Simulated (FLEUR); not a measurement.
# Fe3Ge: energy against a fixed spin moment

Wanted: E(M) for Fe3Ge, with its minima.

Program: FLEUR MaX-R8.1. Level of theory: LDA (VWN); all-electron FLAPW, Dirac cores, scalar-relativistic bands. Results are calculated unless marked as measured.

## 1. Set-up

It takes space group Fm-3m (No. 225, cubic). Conventional cell: a = 5.751 Å, b = 5.751 Å, c = 5.751 Å, α = 90.00°, β = 90.00°, γ = 90.00°. Nearest to Fe lie 8 Fe at 2.49 Å. Nearest to Fe lie 4 Ge at 2.49 Å and 4 Fe at 2.49 Å. Nearest to Ge lie 8 Fe at 2.49 Å. Farther neighbours are not listed.

Structure file:

```
Fe Ge
1.0
     0.00000    2.87559    2.87559
     2.87559    0.00000    2.87559
     2.87559    2.87559    0.00000
Fe Ge
3 1
Direct
  0.50000 0.50000 0.50000
  0.25000 0.25000 0.25000
  0.75000 0.75000 0.75000
  0.00000 0.00000 0.00000
```

The cell comes from a database of computed structures and need not be the stable phase.

## 2. Unconstrained state

The free run tells which range of moments is worth scanning.

inpgen writes inp.xml from crystal.txt; cutoffs, mixing, functional, smearing and local orbitals are then set in the file. The k list default-1 (kpts.xml, not shown) is a Γ-centred 8×8×8 mesh; where the ranks do not divide the number of points, some are split in two of half the weight.

inp.xml reads:

```
<?xml version="1.0" encoding="UTF-8" standalone="no"?>
<fleurInput fleurInputVersion="0.39">
   <comment>
      Fe3Ge
   </comment>
   <calculationSetup>
      <cutoffs Kmax="3.6" Gmax="9.0" GmaxXC="9.0" numbands="0"/>
      <scfLoop itmax="90" minDistance="0.00002" maxIterBroyd="15" imix="Anderson" alpha="0.1" precondParam="0.0" spinf="2.0" sdNocoIR="T"/>
      <coreElectrons ctail="T" frcor="F" kcrel="0" coretail_lmax="0"/>
      <xcFunctional name="vwn" relativisticCorrections="F"/>
      <magnetism jspins="2"/>
      <soc l_soc="F" theta="0.0" phi="0.0" spav="F"/>
      <expertModes spex="0" secvar="F"/>
      <geometryOptimization l_f="F" forcealpha="1.0" forcemix="BFGS" epsdisp="0.00001" epsforce="0.00001"/>
      <ldaU l_linMix="F" mixParam="0.05" spinf="1.0"/>
   </calculationSetup>
   <cell>
      <bzIntegration valenceElectrons="62.0" mode="hist" fermiSmearingEnergy="0.00110248">
         <kPointListSelection listName="default-1"/>
         <xi:include xmlns:xi="http://www.w3.org/2001/XInclude" href="kpts.xml"> </xi:include>
      </bzIntegration>
      <xi:include xmlns:xi="http://www.w3.org/2001/XInclude" href="sym.xml"> </xi:include>
      <bulkLattice scale="1.0">
         <bravaisMatrix>
            <row-1>    0.0000000000000000     5.4340689104011517     5.4340689104011517</row-1>
            <row-2>    5.4340689104011517     0.0000000000000000     5.4340689104011517</row-2>
            <row-3>    5.4340689104011517     5.4340689104011517     0.0000000000000000</row-3>
         </bravaisMatrix>
      </bulkLattice>
   </cell>
   <atomSpecies>
      <species name="Iron (Fe) 2.800" element="Fe" atomicNumber="26">
         <mtSphere radius="2.29" gridPoints="757" logIncrement="0.016"/>
         <atomicCutoffs lmax="8" lnonsphr="6"/>
         <electronConfig flipSpins="F">
            <coreConfig>(1s1/2) (2s1/2) (2p1/2) (2p3/2)</coreConfig>
            <valenceConfig>(3s1/2) (3p1/2) (3p3/2) (4s1/2) (3d3/2) (3d5/2)</valenceConfig>
            <stateOccupation state="(3d3/2)" spinUp="1.4" spinDown="1.0"/>
            <stateOccupation state="(3d5/2)" spinUp="3.0" spinDown="0.6"/>
         </electronConfig>
         <energyParameters s="4" p="4" d="3" f="4"/>
         <lo type="SCLO" l="0" n="3" eDeriv="0"/>
         <lo type="SCLO" l="1" n="3" eDeriv="0"/>
      </species>
      <species name="Germanium (Ge)" element="Ge" atomicNumber="32">
         <mtSphere radius="2.29" gridPoints="757" logIncrement="0.016"/>
         <atomicCutoffs lmax="8" lnonsphr="6"/>
         <electronConfig flipSpins="F">
            <coreConfig>(1s1/2) (2s1/2) (2p1/2) (2p3/2) (3s1/2) (3p1/2) (3p3/2)</coreConfig>
            <valenceConfig>(4s1/2) (3d3/2) (3d5/2) (4p1/2) (4p3/2)</valenceConfig>
            <stateOccupation state="(4p1/2)" spinUp="0.333333" spinDown="0.333333"/>
            <stateOccupation state="(4p3/2)" spinUp="0.666667" spinDown="0.666667"/>
         </electronConfig>
         <energyParameters s="4" p="4" d="3" f="4"/>
      </species>
   </atomSpecies>
   <atomGroups>
      <atomGroup species="Iron (Fe) 2.800">
         <relPos label="                   1">1.000/2.000 1.000/2.000 1.000/2.000</relPos>
         <force calculate="T" relaxXYZ="TTT"/>
      </atomGroup>
      <atomGroup species="Iron (Fe) 2.800">
         <relPos label="                   2">1.000/4.000 1.000/4.000 1.000/4.000</relPos>
         <relPos label="                   3">-1.000/4.000 -1.000/4.000 -1.000/4.000</relPos>
         <force calculate="T" relaxXYZ="TTT"/>
      </atomGroup>
      <atomGroup species="Germanium (Ge)">
         <relPos label="                   4">.0000000000 .0000000000 .0000000000</relPos>
         <force calculate="T" relaxXYZ="TTT"/>
      </atomGroup>
   </atomGroups>
   <output dos="F" band="F" slice="F">
      <bandDOS minEnergy="-.5*Htr" maxEnergy="0.5*Htr" sigma="0.015" storeEVData="T"/>
      <plotting iplot="0" polar="F">
         <plot TwoD="T" vec1="  1.0  0.0  0.0" vec2="  0.0  1.0  0.0" vec3="  0.0  0.0  1.0" zero="  0.0  0.0  0.0" file="plot"/>
      </plotting>
      <moessbauerParams electricFieldGradient="F" isomerShift="F" coreHyperfine="F" valenceHyperfine="F"/>
   </output>
</fleurInput>
```

crystal.txt reads:

```
Fe3Ge
&input film=F cartesian=F /
0.00000000000  2.87558542990  2.87558542990
2.87558542990  0.00000000000  2.87558542990
2.87558542990  2.87558542990  0.00000000000
1.8897261246
1.0 1.0 1.0

4
26 0.50000000000  0.50000000000  0.50000000000 : 2.800
26 0.25000000000  0.25000000000  0.25000000000 : 2.800
26 0.75000000000  0.75000000000  0.75000000000 : 2.800
32 0.00000000000  0.00000000000  0.00000000000

&kpt div1=8 div2=8 div3=8 gamma=T /
```

The run is started by

```
OMP_NUM_THREADS=1 inpgen -f crystal.txt > inpgen.log  # inp.xml is then edited as shown
OMP_NUM_THREADS=1 mpirun -n 2 fleur_MPI > fleur.log
```

The program printed:

```text
Welcome to FLEUR        (www.flapw.de)
      MaX-Release 8.1          (www.max-centre.eu)

 ========== k-point set info ==========
 Selected k-point list: default-1
 k-point list type: mesh
 0 x 0 x 0
 Number of k points: 30

 ------------Calculation Setup---------------------------
 Number of MPI-tasks      :            2
 Number of PE/node        :            2
 Number of OMP-threads    :            1
 k-points in parallel     :            2
 pe's per k-point         :            1
 No of k-point loops      :           15
 Eigenvalue solver        :       lapack
 Number of basis functions:          290
 Approximate size of matrices (H+S) per k-point:         0.001 GB
 --------------------------------------------------------
 Iteration:     1   Distance:      16.03264571 me/bohr^3
 Iteration:     2   Distance:      14.16249973 me/bohr^3
 Iteration:     3   Distance:      13.27394839 me/bohr^3
 Iteration:     4   Distance:       8.75171010 me/bohr^3
 Iteration:     5   Distance:       4.96237861 me/bohr^3
 Iteration:     6   Distance:       3.08605594 me/bohr^3
 Iteration:     7   Distance:       3.16695223 me/bohr^3
 Iteration:     8   Distance:       1.95092374 me/bohr^3
 Iteration:     9   Distance:       1.79389584 me/bohr^3
 Iteration:    10   Distance:       1.29478618 me/bohr^3
[... 12 iterations left out ...]
 Iteration:    23   Distance:       0.00395130 me/bohr^3
 Iteration:    24   Distance:       0.00164726 me/bohr^3
 Iteration:    25   Distance:       0.00107232 me/bohr^3
 Iteration:    26   Distance:       0.00053459 me/bohr^3
 Iteration:    27   Distance:       0.00050356 me/bohr^3
 Iteration:    28   Distance:       0.00016883 me/bohr^3
 Iteration:    29   Distance:       0.00002481 me/bohr^3
 Iteration:    30   Distance:       0.00002191 me/bohr^3
 Iteration:    31   Distance:       0.00002293 me/bohr^3
 Iteration:    32   Distance:       0.00001019 me/bohr^3

 ********************************************************************
 Run finished successfully
 Stop message:
   all done
 ********************************************************************

--- out.xml (last complete iteration) ---
<iteration numberForCurrentRun="   32" overallNumber="   32">
         [... left out ...]
         <bandgap value="0.0027093673" units="eV"/>
         <sumValenceSingleParticleEnergies value="-42.9500931301" units="Htr"/>
         <FermiEnergy value="0.3726880048" units="Htr"/>
         <valenceDensity>
            <mtCharges spin="1">
               <mtCharge atomType="1" total="8.7246660" s="1.1874399" p="3.1753198" d="4.3425023" f="0.0152912"/>
               <mtCharge atomType="2" total="8.1802924" s="1.1606323" p="3.1731771" d="3.8310304" f="0.0120604"/>
               <mtCharge atomType="3" total="6.1836417" s="0.5338319" p="0.6144623" d="5.0134019" f="0.0172616"/>
            </mtCharges>
            <mtCharges spin="2">
               <mtCharge atomType="1" total="6.1621754" s="1.1879480" p="3.1863041" d="1.7707865" f="0.0143298"/>
               <mtCharge atomType="2" total="6.8288356" s="1.1659116" p="3.1874916" d="2.4633127" f="0.0099290"/>
               <mtCharge atomType="3" total="6.2293016" s="0.5298237" p="0.6658345" d="5.0154101" f="0.0149314"/>
            </mtCharges>
            <spinDependentCharge spin="1" total="33.5760089" interstitial="2.3071164" mtSpheres="31.2688925"/>
            <spinDependentCharge spin="2" total="28.4239911" interstitial="2.3748429" mtSpheres="26.0491481"/>
            <totalCharge value="62.0000000000"/>
         </valenceDensity>
         [... left out ...]
         <allElectronCharges>
            <spinDependentCharge spin="1" total="57.5760089" interstitial="2.3074202" mtSpheres="55.2685887"/>
            <spinDependentCharge spin="2" total="52.4239911" interstitial="2.3751475" mtSpheres="50.0488436"/>
            <totalCharge value="109.9999999918"/>
         </allElectronCharges>
         <magneticMomentsInMTSpheres units="muBohr">
            <globalMagMoment atomType="1" vec="0.00000   0.00000   2.56249"/>
            <localMagMoment atomType="1" vec="0.00000   0.00000   2.56249"/>
            <globalMagMoment atomType="2" vec="0.00000   0.00000   1.35146"/>
            <localMagMoment atomType="2" vec="0.00000   0.00000   1.35146"/>
            <globalMagMoment atomType="3" vec="0.00000   0.00000  -0.04566"/>
            <localMagMoment atomType="3" vec="0.00000   0.00000  -0.04566"/>
         </magneticMomentsInMTSpheres>
         <moessbauerParams unitsHFF="kG" unitsIS="e/bohr^3" unitsEFG="Htr/bohr^2">
         </moessbauerParams>
         <totalEnergy value="    -5907.9703412627" units="Htr">
            <sumOfEigenvalues value="    -3401.7837604807">
               <coreElectrons value="-3358.8336673505"/>
               <valenceElectrons value="-42.9500931301"/>
            </sumOfEigenvalues>
            <densityCoulombPotentialIntegral value="-9088.0791231172"/>
            <densityEffectivePotentialIntegral value="-9403.1084416695"/>
            <chargeDenXCDenIntegral value="-237.9567792102"/>
            <FockExchangeEnergyValence value="0.0000000000"/>
            <FockExchangeEnergyCore value="0.0000000000"/>
            <atomTypeDependentContributions atomType="1">
               <electronNucleiInteractionDifferentMTs value="1518.5287014732"/>
               <MadelungTerm value="-10.7054920375"/>
            </atomTypeDependentContributions>
            <atomTypeDependentContributions atomType="2">
               <electronNucleiInteractionDifferentMTs value="3038.8924354877"/>
               <MadelungTerm value="-19.9583207345"/>
            </atomTypeDependentContributions>
            <atomTypeDependentContributions atomType="3">
               <electronNucleiInteractionDifferentMTs value="2523.4988774950"/>
               <MadelungTerm value="-15.7148544550"/>
            </atomTypeDependentContributions>
            <tkbTimesEntropy value="0.0004160308"/>
            <freeEnergy value="-5907.9707572935"/>
            <extrapolationTo0K value="-5907.9705492781"/>
         </totalEnergy>
         <densityConvergence units="me/bohr^3">
            <chargeDensity spin="1" distance="0.0000055247"/>
            <chargeDensity spin="2" distance="0.0000055471"/>
            <overallChargeDensity distance="0.0000043248"/>
            <spinDensity distance="0.0000101923"/>
         </densityConvergence>
      </iteration>
```

Elapsed: 42 s, on 2 MPI ranks of Arm Neoverse V1, shared host; peak memory 0.11 GiB; 85 s of CPU time.

Spin moment in the muffin-tin sphere by atom:

| atom | spin moment in the muffin-tin sphere (μB) |
| --- | --- |
| Fe1 | 2.56 |
| Fe2 | 1.35 |
| Fe3 | 1.35 |
| Ge4 | -0.05 |

This step gave:

| Item | Value |
| --- | --- |
| free energy | -160764.0742 eV |
| program's band gap on this mesh (in a metal only a level spacing) | 0.002709 eV |
| magnetization | 5.152 μB |
| final state | ferromagnetic |

After 32 cycles the largest moment stands at 2.56 μB.

## 3. No spin polarisation

Edit inp.xml of step 2 so:

```diff
@@ -10,3 +10,3 @@
       <xcFunctional name="vwn" relativisticCorrections="F"/>
-      <magnetism jspins="2"/>
+      <magnetism jspins="1"/>
       <soc l_soc="F" theta="0.0" phi="0.0" spav="F"/>
@@ -31,3 +31,3 @@
    <atomSpecies>
-      <species name="Iron (Fe) 2.800" element="Fe" atomicNumber="26">
+      <species name="Iron (Fe)" element="Fe" atomicNumber="26">
          <mtSphere radius="2.29" gridPoints="757" logIncrement="0.016"/>
@@ -37,4 +37,4 @@
             <valenceConfig>(3s1/2) (3p1/2) (3p3/2) (4s1/2) (3d3/2) (3d5/2)</valenceConfig>
-            <stateOccupation state="(3d3/2)" spinUp="1.4" spinDown="1.0"/>
-            <stateOccupation state="(3d5/2)" spinUp="3.0" spinDown="0.6"/>
+            <stateOccupation state="(3d3/2)" spinUp="1.200000" spinDown="1.200000"/>
+            <stateOccupation state="(3d5/2)" spinUp="1.800000" spinDown="1.800000"/>
          </electronConfig>
@@ -57,3 +57,3 @@
    <atomGroups>
-      <atomGroup species="Iron (Fe) 2.800">
+      <atomGroup species="Iron (Fe)">
          <relPos label="                   1">1.000/2.000 1.000/2.000 1.000/2.000</relPos>
@@ -61,3 +61,3 @@
       </atomGroup>
-      <atomGroup species="Iron (Fe) 2.800">
+      <atomGroup species="Iron (Fe)">
          <relPos label="                   2">1.000/4.000 1.000/4.000 1.000/4.000</relPos>
```

crystal.txt reads:

```
Fe3Ge
&input film=F cartesian=F /
0.00000000000  2.87558542990  2.87558542990
2.87558542990  0.00000000000  2.87558542990
2.87558542990  2.87558542990  0.00000000000
1.8897261246
1.0 1.0 1.0

4
26 0.50000000000  0.50000000000  0.50000000000
26 0.25000000000  0.25000000000  0.25000000000
26 0.75000000000  0.75000000000  0.75000000000
32 0.00000000000  0.00000000000  0.00000000000

&kpt div1=8 div2=8 div3=8 gamma=T /
```

The program printed:

```text
[banner, memory and clock lines left out]
Welcome to FLEUR        (www.flapw.de)
      MaX-Release 8.1          (www.max-centre.eu)

 ========== k-point set info ==========
 Selected k-point list: default-1
 k-point list type: mesh
 0 x 0 x 0
 Number of k points: 30

 [... set-up left out ...]
 Iteration:     1   Distance:      18.03157575 me/bohr^3
 Iteration:     2   Distance:      19.69160199 me/bohr^3
 Iteration:     3   Distance:      20.18542329 me/bohr^3
 Iteration:     4   Distance:      16.30487668 me/bohr^3
 Iteration:     5   Distance:      13.07519728 me/bohr^3
 Iteration:     6   Distance:       8.45567590 me/bohr^3
 Iteration:     7   Distance:       1.39128683 me/bohr^3
 Iteration:     8   Distance:       1.12095372 me/bohr^3
[... lines left out ...]
 Iteration:    17   Distance:       0.00442347 me/bohr^3
 Iteration:    18   Distance:       0.00024049 me/bohr^3
 Iteration:    19   Distance:       0.00007418 me/bohr^3
 Iteration:    20   Distance:       0.00006481 me/bohr^3
 Iteration:    21   Distance:       0.00005548 me/bohr^3
 Iteration:    22   Distance:       0.00001551 me/bohr^3

 ********************************************************************
 Run finished successfully
 Stop message:
   all done
 ********************************************************************

--- out.xml (last complete iteration) ---
<iteration numberForCurrentRun="   22" overallNumber="   22">
         [... left out ...]
         <bandgap value="0.0009397802" units="eV"/>
         <sumValenceSingleParticleEnergies value="-43.0123774869" units="Htr"/>
         <FermiEnergy value="0.3708590434" units="Htr"/>
         [... left out ...]
         <totalEnergy value="    -5907.9336906368" units="Htr">
            <sumOfEigenvalues value="    -3402.1164435547">
               <coreElectrons value="-3359.1040660678"/>
               <valenceElectrons value="-43.0123774869"/>
            </sumOfEigenvalues>
         [... left out ...]
            <freeEnergy value="-5907.9355707211"/>
            <extrapolationTo0K value="-5907.9346306790"/>
         </totalEnergy>
         <densityConvergence units="me/bohr^3">
            <chargeDensity spin="1" distance="0.0000155123"/>
         </densityConvergence>
      </iteration>
```

Wall time 16 s (2 MPI ranks); peak memory 0.09 GiB.

Numbers from this step:

```yaml
free_energy: -160763.1167 eV
program_s_band_gap_on_this_mesh_in_a_metal_only_a_level_spacing: 9.40e-4 eV
final_state: non-magnetic (no spin polarisation)
```

Its energy lies +957.5 meV a cell from the free run's.

[end of part 1 of 2]

[Logs and program files are shortened in this print: banners, set-up blocks, solver, clock and traceback lines can be left out without a mark of their own.]

[Logs are printed without paths, hosts, clocks, repeated set-up lines and the standing remarks that a program may print on its own settings, such as how far it seeks lower states.]

[Hosts, paths, dates, database ids (printed as entryN), source tags and the programs' standing remarks are cut or masked in the printed files.]

[Where a cell is said to come from a database of computed structures, the database is the Materials Project.]
